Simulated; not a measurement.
## LuPd3 (Pm-3m): phonon-mediated transition temperature

Wanted: λ, ω_log and Tc of LuPd3 (Pm-3m). The cell shown first is a relaxed one, from steps not shown here.

Main program and level: unnamed code; DFT PBEsol, scalar-relativistic, plane waves, PAW; PAW set soft_1.

## 1. The cell after earlier relaxation steps

Symmetry: Pm-3m, No. 221, cubic system. The conventional cell has a = 4.018 Å, b = 4.018 Å, c = 4.018 Å, α = 90.00°, β = 90.00°, γ = 90.00°. Nearest to Lu lie 12 Pd at 2.84 Å. Pd has 8 Pd at 2.84 Å and 4 Lu at 2.84 Å nearest. Farther neighbours are not listed.

## 2. Coupling and resistivity: q 2×2×2, k 8×8×8, scattering 12×12×12

The run that gives the couplings also evaluates McMillan's and Allen and Dynes's formulas and, where asked, the Eliashberg equations, over a range of μ*.

The input, input.yaml:

```yaml
crystal:
  lattice:
    - [4.0175998191, 0.0, 0.0]
    - [0.0, 4.0175998191, 0.0]
    - [0.0, 0.0, 4.0175998191]
  atoms:
    - { symbol: Lu, position: [0.0, 0.0, 0.0] }
    - { symbol: Pd, position: [0.0, 0.5, 0.5] }
    - { symbol: Pd, position: [0.5, 0.0, 0.5] }
    - { symbol: Pd, position: [0.5, 0.5, 0.0] }
kpoints:
  mp_grid: { grid: [8, 8, 8] }
hamiltonian:
  xc: pbesol
  pseudopotentials: { kind: paw, paw: { folder: soft_1 }, xc_functional: pbe }
scf:
  occupations: { method: methfessel_paxton, width: 0.2 }
output:
  eigenvalues: true
phonons:
  method: dfpt
  qmesh: [2, 2, 2]
  temperatures: { t_max: 1000, t_step: 50 }
  qpath:
    path:
      - [[0.0, 0.0, 0.0], [0.0, 0.5, 0.0], [0.5, 0.5, 0.0], [0.0, 0.0, 0.0], [0.5, 0.5, 0.5], [0.0, 0.5, 0.0]]
      - [[0.5, 0.5, 0.5], [0.5, 0.5, 0.0]]
    npoints: 6
  electrical_resistivity:
    mesh: [12, 12, 12]
    temperatures: [20.0, 50.0, 80.0, 100.0, 150.0, 200.0, 273.0, 300.0, 400.0, 500.0, 600.0, 800.0]
  superconductivity: { mesh: [12, 12, 12] }
```

Run with:

```sh
$ dft run input.yaml --threads 16 --pin off --max-ram 92160MiB --backend cuda --events-out ev --progress --plain --runs-dir out --max-vram 78GiB
```

Numbers of over 12 decimals in the logs are rounded to 6 here.

What it wrote:

```text
Engine: dft, aarch64-unknown-linux-gnu
Pseudopotentials: kind: paw
Pseudopotential: Lu, paw, valence charge 25, recommended cutoff 420 eV (normal), soft_1/Lu.paw
Pseudopotential: Pd, paw, valence charge 18, recommended cutoff 420 eV (normal), soft_1/Pd.paw
Functional definition: PBEsol
  exchange = pbesol_x
  correlation = pbesol_c
concurrent solve slots: 12 of 16 are kept, ahead of what memory takes: no pass of the eigensolver takes more rounds on 12
[...]
Crystal: 4 atoms, lattice volume = 64.849 Å³
Basis set: ecut = 420 eV, 1309 PW (Γ), exchange–correlation on 54×54×54 points (8 copies of the dense FFT grid, shifted against one another)
Bands: 48, of which v1, the nominal top of the filled ones, is band 40 counted from 1 (39 counted from 0)
Symmetry: 48 space group operations
k-points: 35 of 512
Non-local potential: Lu, projectors of the file, l = 0: 3, l = 1: 2, l = 2: 2, l = 3: 3
Non-local potential: Pd, projectors of the file, l = 0: 2, l = 1: 2, l = 2: 2, l = 3: 1
PAW form: soft (Blöchl's): semilocal exchange-correlation on the pseudo side does not see the compensation charge
PAW frozen core: Lu, regenerated for the run's functional, and the local potential with it (the file was generated under x = pbe(κ = 0.804, μ = 0.219515), c = pbe(β = 0.066725))
PAW frozen core: Pd, regenerated for the run's functional, and the local potential with it (the file was generated under x = pbe(κ = 0.804, μ = 0.219515), c = pbe(β = 0.066725))
PAW one-centre angular grid: Lu, 590 points (default); XC on 64 Gauss nodes
PAW one-centre angular grid: Pd, 590 points (default); XC on 64 Gauss nodes
Initial density: superposition of atomic densities (chi_scale 0.1, normalization cell, long waves kept (reshape's long-wave potential 0.00 eV rms))
Initial wavefunctions: pseudopotential atomic-orbital guess
[...]
Functional: x = pbesol(κ = 0.804, μ = 0.123457), c = pbesol(β = 0.046)
SCF iter   1: F=—  HF=-35363.157720 eV  |F-HF|=—  |Δ(HF+E_count)|=         —  Δρ=4.44e-1  dr2=2.35e2  ethr=3.10e-3  ⟨swp⟩=6.8  Hψ=7176  notcnv=0
preconditioner: auto → Kerker (q_TF=auto, 2.820 Å⁻¹)  [metal: Δε(μ)=0.005 eV  Ē_g=9.164 eV  σ=0.200 eV  W_gap=0.02  n_scr=26 (ndim 8)  ℏωp=31.6 eV  f_vac=0.000  D(μ)=6.20/eV (n_scr^D=80)]
SCF iter   2: F=—  HF=-35342.646684 eV  |F-HF|=—  |Δ(HF+E_count)|=    2.05e1  S|Δr|=    0.00e0  Δρ=1.85e-1  dr2=4.51e1  ethr=3.10e-3  ⟨swp⟩=4.2  Hψ=4848  notcnv=0  defer=39
[...]
SCF iter  16: F=-35335.780186 eV  HF=-35335.780186 eV  |F-HF|=1.46e-11  |Δ(HF+E_count)|=    0.00e0  S|Δr|=    0.00e0  Δρ=9.22e-8  dr2=3.78e-12  ethr=1.00e-12  ⟨swp⟩=16.8  Hψ=12970  notcnv=0
SCF 1 converged in 16 iterations: F = -35335.780186 eV  dr2 = 3.78e-12
  greatest PAW one-centre occupation: 0.999 electrons in one spin orbital (limit 2), on the Pd atom at site 1 (counted from 0), in its partial waves of l = 0
phonons: the bands overlap, so this run is a metal and interpolates without the dipole-dipole term. If the crystal is really an insulator or semiconductor, its LO-TO splitting is missing
[...]
concurrent solve slots: 12 of 16 are kept, ahead of what memory takes: no pass of the eigensolver takes more rounds on 12
[...]
NSCF: frozen V_eff on 35 k-points
concurrent solve slots: 12 of 16 are kept, ahead of what memory takes: no pass of the eigensolver takes more rounds on 12
[...]
NSCF: frozen V_eff on 35 k-points
[...]
DFPT response loops at q = (0, 0, 0) (fractional): preconditioner auto → Kerker (q_TF=auto, 2.820 Å⁻¹) (partly filled bands, converged f_vac=0.000); β = 1.00, the filter's whole step (`scf.mixing.beta` (0.50) is not read by the response loops under this deck's `scf.mixing.preconditioner`; to damp them name `kerker` or `kerker_dos`, under which they read `scf.mixing.beta`, and type it under 1.00, their step now; both keys bind the ground state too); Anderson in place of MSR1; while a model of the screening serves, it and β = 1 on shorter waves in the place of filter and β
concurrent solve slots: 12 of 16 are kept, ahead of what memory takes: no pass of the eigensolver takes more rounds on 12
[...]
NSCF: frozen V_eff on 35 k-points
[...]
SCF 2 converged in 16 iterations: F = -35335.780186 eV  dr2 = 3.79e-12
[...]
SCF converged after 16 iterations
[...]
Hall coefficient in a weak field at 50 K (a third of the trace): 6.727e-11 m³/C (as a tensor it moves by 44.6 % between the two finest meshes); by each state's relaxation time: 6.715e-11 m³/C; by a constant relaxation time: 1.460e-10 m³/C
  mean free path at 80 K (of a tensor a third of its trace): 95.9 nm by what each carries, 60.5 by the Fermi surface alone
  Hall coefficient in a weak field at 80 K (a third of the trace): 7.311e-11 m³/C (as a tensor it moves by 38.2 % between the two finest meshes); by each state's relaxation time: 6.979e-11 m³/C; by a constant relaxation time: 1.419e-10 m³/C
  mean free path at 100 K (of a tensor a third of its trace): 63.3 nm by what each carries, 41.6 by the Fermi surface alone
  Hall coefficient in a weak field at 100 K (a third of the trace): 7.420e-11 m³/C (as a tensor it moves by 39.1 % between the two finest meshes); by each state's relaxation time: 7.008e-11 m³/C; by a constant relaxation time: 1.403e-10 m³/C
  mean free path at 150 K (of a tensor a third of its trace): 35.1 nm by what each carries, 24.0 by the Fermi surface alone
  Hall coefficient in a weak field at 150 K (a third of the trace): 7.572e-11 m³/C (as a tensor it moves by 42.2 % between the two finest meshes); by each state's relaxation time: 7.110e-11 m³/C; by a constant relaxation time: 1.387e-10 m³/C
  mean free path at 200 K (of a tensor a third of its trace): 25.1 nm by what each carries, 17.2 by the Fermi surface alone
  Hall coefficient in a weak field at 200 K (a third of the trace): 7.840e-11 m³/C (as a tensor it moves by 42.9 % between the two finest meshes); by each state's relaxation time: 7.372e-11 m³/C; by a constant relaxation time: 1.387e-10 m³/C
  mean free path at 273 K (of a tensor a third of its trace): 18.2 nm by what each carries, 12.4 by the Fermi surface alone
  Hall coefficient in a weak field at 273 K (a third of the trace): 8.417e-11 m³/C (as a tensor it moves by 41.2 % between the two finest meshes); by each state's relaxation time: 7.973e-11 m³/C; by a constant relaxation time: 1.394e-10 m³/C
  mean free path at 300 K (of a tensor a third of its trace): 16.6 nm by what each carries, 11.3 by the Fermi surface alone
  Hall coefficient in a weak field at 300 K (a third of the trace): 8.676e-11 m³/C (as a tensor it moves by 39.3 % between the two finest meshes); by each state's relaxation time: 8.249e-11 m³/C; by a constant relaxation time: 1.397e-10 m³/C
  mean free path at 400 K (of a tensor a third of its trace): 12.8 nm by what each carries, 8.55 by the Fermi surface alone
  Hall coefficient in a weak field at 400 K (a third of the trace): 9.977e-11 m³/C (as a tensor it moves by 32.0 % between the two finest meshes); by each state's relaxation time: 9.652e-11 m³/C; by a constant relaxation time: 1.409e-10 m³/C
  mean free path at 500 K (of a tensor a third of its trace): 10.8 nm by what each carries, 6.97 by the Fermi surface alone
  Hall coefficient in a weak field at 500 K (a third of the trace): 1.170e-10 m³/C (as a tensor it moves by 24.0 % between the two finest meshes); by each state's relaxation time: 1.151e-10 m³/C; by a constant relaxation time: 1.424e-10 m³/C
  mean free path at 600 K (of a tensor a third of its trace): 9.48 nm by what each carries, 5.94 by the Fermi surface alone
  Hall coefficient in a weak field at 600 K (a third of the trace): 1.365e-10 m³/C (as a tensor it moves by 15.7 % between the two finest meshes); by each state's relaxation time: 1.360e-10 m³/C; by a constant relaxation time: 1.443e-10 m³/C
  mean free path at 800 K (of a tensor a third of its trace): 7.90 nm by what each carries, 4.67 by the Fermi surface alone
  Hall coefficient in a weak field at 800 K (a third of the trace): 1.791e-10 m³/C (as a tensor it moves by 6.9 % between the two finest meshes); by each state's relaxation time: 1.805e-10 m³/C; by a constant relaxation time: 1.494e-10 m³/C
  the resistivity times a path that all electrons share, by the Fermi surface of the deck's mesh alone (a third of the trace): 1.193e-15 Ω·m²
  not converged in the mesh (λ; λ_tr; the resistivity at 20 K by 35.52 %; the resistivity at 50 K by 28.86 %; the resistivity at 80 K by 26.09 %; the resistivity at 100 K by 25.17 %; the resistivity at 150 K by 23.96 %; the resistivity at 200 K by 22.95 %; the resistivity at 273 K by 21.09 %; the resistivity at 300 K by 20.33 %; the resistivity at 400 K by 17.60 %; the resistivity at 500 K by 14.71 %; the resistivity [...]
  vibrations of 8 cells: unjudged by the run; compare a larger repeat
  the changes of the potential over all sites missed a rigid shift's by 0.00 % (the site terms' by 0.05 %)
  at the force constants' own smearing the fine mesh and the k-points of their solves give squared frequencies that differ by 2.5 % of the larger at the most, at (-0.5, -0.5, -0.5)
--- Superconductivity: potentials and phonons of a 2×2×2 supercell ---
           mesh         λ    ħω_log (meV)  μ* declared at (meV)
       12×12×12    0.2174          12.210               13.762
          6×6×6    0.1954          13.528               14.673
          3×3×3    0.1429          14.343               15.196
  λ by the species' shares of the modes' patterns: Lu 0.0566, Pd 0.1608
  with the Fermi level up to 24.2 meV (the hardest mode) off, states and modes as they are: density of states 1.2363 to 1.4510 /eV of one spin and cell, λ 0.1997 to 0.2293
  transition temperature on the deck's mesh (K), isotropic and anisotropic, restricted to the Fermi surface (FSR) and over the full bandwidth (FBW), and the last with the density of states resolved in a narrower window:
        μ*   McMillan   Allen–Dynes      iso. FSR      iso. FBW    aniso. FSR    aniso. FBW  narrow window
      0.08      0.005         0.005    none_found    none_found    none_found    none_found     none_found
      0.10      0.001         0.001    none_found    none_found    none_found    none_found     none_found
      0.12      0.000         0.000    none_found    none_found    none_found    none_found     none_found
      0.13      0.000         0.000    none_found    none_found    none_found    none_found     none_found
      0.14      0.000         0.000    none_found    none_found    none_found    none_found     none_found
      0.16      0.000         0.000    none_found    none_found    none_found    none_found     none_found
      0.20          -             -    none_found    none_found    none_found    none_found     none_found
  none_found: no transition down to 0.1 K
  isotope coefficients −∂ln Tc/∂ln M under μ* = 0.13, the force constants as they are, of the isotropic transitions restricted to the Fermi surface and over the full bandwidth: Lu - and -, Pd - and -
  not converged in the mesh (λ): between neighbouring meshes, the two finest first, λ moves by 10.12 % and 26.89 % and the anisotropic transition temperature over the full bandwidth at μ* = 0.13 by nothing (neither mesh has one) and nothing (neither mesh has one); converged means that the two finest part by at most 2.00 % and 5.00 %
  vibrations of 8 cells: unjudged by the run; compare a larger repeat
  the changes of the potential over all sites missed a rigid shift's by 0.00 % (the site terms' by 0.05 %)
  at the force constants' own smearing the fine mesh and the k-points of their solves give squared frequencies that differ by 2.5 % of the larger at the most, at (-0.5, -0.5, -0.5)
```

It took 28 s on 1 × NVIDIA GB200 with 16 threads of Arm Neoverse V2, shared host; peak memory 3 GiB.

In the SCF lines HF is the Harris–Foulkes energy and dr2 the Hartree energy of the density residual, in eV; the loop may stop once dr2 is under the threshold and the program's other checks hold. Hψ counts applications of the Hamiltonian.

This step gave:

```
volume per atom                                                                : 16.21 Å³/atom
metallic on mesh                                                               : yes
gap on the k-mesh                                                              : 0 eV
zero point energy                                                              : 0.09445 eV/cell
share of imaginary modes in the plain interpolation between solved wavevectors : 0
highest frequency, solved or plainly interpolated                              : 195.5 cm⁻¹
Debye temperature (second moment)                                              : 245 K
resistivity at 300 K                                                           : 10.56 μΩ cm
coupling constant λ                                                            : 0.2174
density of states at the Fermi level                                           : 1.364 states/eV a spin and cell
log mean phonon energy ħω_log                                                  : 12.21 meV
transport coupling constant λ_tr                                               : 0.2443, 0.2443, 0.2443 (xx, yy, zz)
Drude plasma energy                                                            : 4.813, 4.813, 4.813 eV (xx, yy, zz)
resistivity times mean free path                                               : 11.93, 11.93, 11.93 × 10⁻¹⁶ Ω m² (xx, yy, zz)
second-moment phonon energy ħω₂                                                : 13.76 meV
```

An empty cell: under 1 mK by a formula, or no transition down to the floor of the Eliashberg search. Transition temperatures:

```csv
μ*,McMillan Tc (K),Allen–Dynes Tc (K)
0.08,0.00536,0.0054
0.1,-,-
0.12,-,-
0.13,-,-
0.14,-,-
0.16,-,-
0.2,-,-
```

## 3. Electron–phonon run: q 3×3×3, k 9×9×9, scattering 12×12×12

The next rung changes the q mesh, which sets the reach of the force constants and couplings; the k mesh of the density and its response.

input.yaml, as its differences from that of step 2:

```diff
@@ -11,3 +11,3 @@
 kpoints:
-  mp_grid: { grid: [8, 8, 8] }
+  mp_grid: { grid: [9, 9, 9] }
 hamiltonian:
@@ -21,3 +21,3 @@
   method: dfpt
-  qmesh: [2, 2, 2]
+  qmesh: [3, 3, 3]
   temperatures: { t_max: 1000, t_step: 50 }
```

What it wrote:

```text
[...]
Crystal: 4 atoms, lattice volume = 64.849 Å³
Basis set: ecut = 420 eV, 1309 PW (Γ), exchange–correlation on 54×54×54 points (8 copies of the dense FFT grid, shifted against one another)
Bands: 48, of which v1, the nominal top of the filled ones, is band 40 counted from 1 (39 counted from 0)
Symmetry: 48 space group operations
k-points: 35 of 729
[...]
SCF iter   1: F=—  HF=-35363.185949 eV  |F-HF|=—  |Δ(HF+E_count)|=         —  Δρ=4.44e-1  dr2=2.36e2  ethr=3.10e-3  ⟨swp⟩=6.8  Hψ=7476  notcnv=0
[...]
SCF iter   2: F=—  HF=-35342.424041 eV  |F-HF|=—  |Δ(HF+E_count)|=    2.08e1  S|Δr|=    0.00e0  Δρ=1.81e-1  dr2=4.33e1  ethr=3.10e-3  ⟨swp⟩=4.2  Hψ=4889  notcnv=0  defer=37
[...]
SCF iter  15: F=-35335.761268 eV  HF=-35335.761268 eV  |F-HF|=7.28e-12  |Δ(HF+E_count)|=  3.64e-11  S|Δr|=    0.00e0  Δρ=1.05e-7  dr2=7.02e-12  ethr=1.00e-12  ⟨swp⟩=16.8  Hψ=14949  notcnv=0
SCF 1 converged in 15 iterations: F = -35335.761268 eV  dr2 = 7.02e-12
[...]
NSCF: frozen V_eff on 35 k-points
[...]
SCF 2 converged in 15 iterations: F = -35335.761268 eV  dr2 = 7.01e-12
[...]
SCF converged after 15 iterations
[...]
vibrations of 27 cells: unjudged by the run; compare a larger repeat
[...]
--- Superconductivity: potentials and phonons of a 3×3×3 supercell ---
           mesh         λ    ħω_log (meV)  μ* declared at (meV)
       12×12×12    0.2194          11.954               13.690
          6×6×6    0.1950          13.386               14.622
          3×3×3    0.1409          14.327               15.203
  λ by the species' shares of the modes' patterns: Lu 0.0579, Pd 0.1615
[...]
0.08      0.006         0.006    none_found    none_found    none_found    none_found     none_found
      0.10      0.001         0.001    none_found    none_found    none_found    none_found     none_found
      0.12      0.000         0.000    none_found    none_found    none_found    none_found     none_found
      0.13      0.000         0.000    none_found    none_found    none_found    none_found     none_found
      0.14      0.000         0.000    none_found    none_found    none_found    none_found     none_found
      0.16      0.000         0.000    none_found    none_found    none_found    none_found     none_found
      0.20          -             -    none_found    none_found    none_found    none_found     none_found
  none_found: no transition down to 0.1 K
[...]
vibrations of 27 cells: unjudged by the run; compare a larger repeat
[...]
```

Elapsed: 42 s, on 1 × NVIDIA GB200 with 16 threads; peak memory 5.9 GiB.

This step gave:

| Item | Value |
| --- | --- |
| zero point energy | 0.09421 eV/cell |
| highest frequency, solved or plainly interpolated | 194.5 cm⁻¹ |
| Debye temperature (second moment) | 244 K |
| resistivity at 300 K | 10.45 μΩ cm |
| coupling constant λ | 0.2194 |
| density of states at the Fermi level | 1.361 states/eV a spin and cell |
| log mean phonon energy ħω_log | 11.95 meV |
| transport coupling constant λ_tr | 0.2434, 0.2434, 0.2434 (xx, yy, zz) |
| resistivity times mean free path | 11.95, 11.95, 11.95 × 10⁻¹⁶ Ω m² (xx, yy, zz) |
| second-moment phonon energy ħω₂ | 13.69 meV |

An empty cell: under 1 mK by a formula, or no transition down to the floor of the Eliashberg search. Transition temperatures:

```csv
μ*,McMillan Tc (K),Allen–Dynes Tc (K)
0.08,0.006,0.00604
0.1,-,-
0.12,-,-
0.13,-,-
0.14,-,-
0.16,-,-
0.2,-,-
```

For the coupling constant λ, step 2 gave 0.217; this run, with k-mesh 9×9×9 and q mesh 3×3×3, gives 0.219.

[end of part 1 of 2]

[Logs are printed without paths, hosts, clocks, repeated set-up lines and the standing remarks that a program may print on its own settings, such as how far it seeks lower states.]

[Hosts, paths, dates, database ids (printed as entryN), source tags and the programs' standing remarks are cut or masked in the printed files.]
